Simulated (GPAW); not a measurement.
Entries from a set of simulations; values are calculated unless marked as measured.

**Cl (Cmce): one start, several treatments of the self-energy**

Symmetry: Cmce, No. 64, orthorhombic system. Conventional cell: a = 6.290 Å, b = 4.500 Å, c = 8.210 Å, α = 90.00°, β = 90.00°, γ = 90.00°. Cl has 1 Cl at 2.02 Å nearest.

```
method                         : DFT, PBE, plane waves, PAW (and 1 further level or step)
program                        : GPAW 26.7.0
settings of one run            : cutoff 450 eV, GPAW PAW setups 1.2.1 data release, 4×4×2 k-mesh, nbands 76
cost                           : 3 runs, 2.1 min in all on 4 MPI ranks of Intel Xeon Platinum 8375C at 2.90GHz (Ice Lake), shared host (the runs of this entry)
notes                          : The cell and positions come from the Crystallography Open Database and are kept as given unless a step says otherwise. Bands and cutoff are finite, so the gap is not at the basis limit. The miss can reach some tenths of an eV and take either sign; the mesh is an error of its own. The 4×4×2 mesh is coarse for this cell, which bears on the long-range parts of exchange and screening. Mesh or cutoff lie under what a gap needs, so these runs test behaviour and cost; their gaps are not to be quoted.
G0W0, Godby-Needs plasmon pole : 5.665 eV
G0W0 with rALDA vertex         : 6.093 eV
known limits                   : not at the basis limit; coarse k mesh
```

G0W0 with rALDA vertex: +0.428 eV against G0W0, Godby-Needs plasmon pole, at other bands or cutoff, so not like for like. With the rALDA kernel as a vertex the gap is 5.52 eV (in the polarisability), 5.74 eV (in the self-energy) and 5.59 eV (in both), against 5.66 eV without.

[Paths, hosts, dates, memory and timing lines, banners, echoed tables and standing remarks are left out of the program output.]

[Logs are printed without paths, hosts, clocks, repeated set-up lines and the standing remarks that a program may print on its own settings, such as how far it seeks lower states.]

[Runs of the session that timed out or met a known fault of the program may be left out.]

[Hosts, paths, dates, database ids (printed as entryN), source tags and the programs' standing remarks are cut or masked in the printed files.]
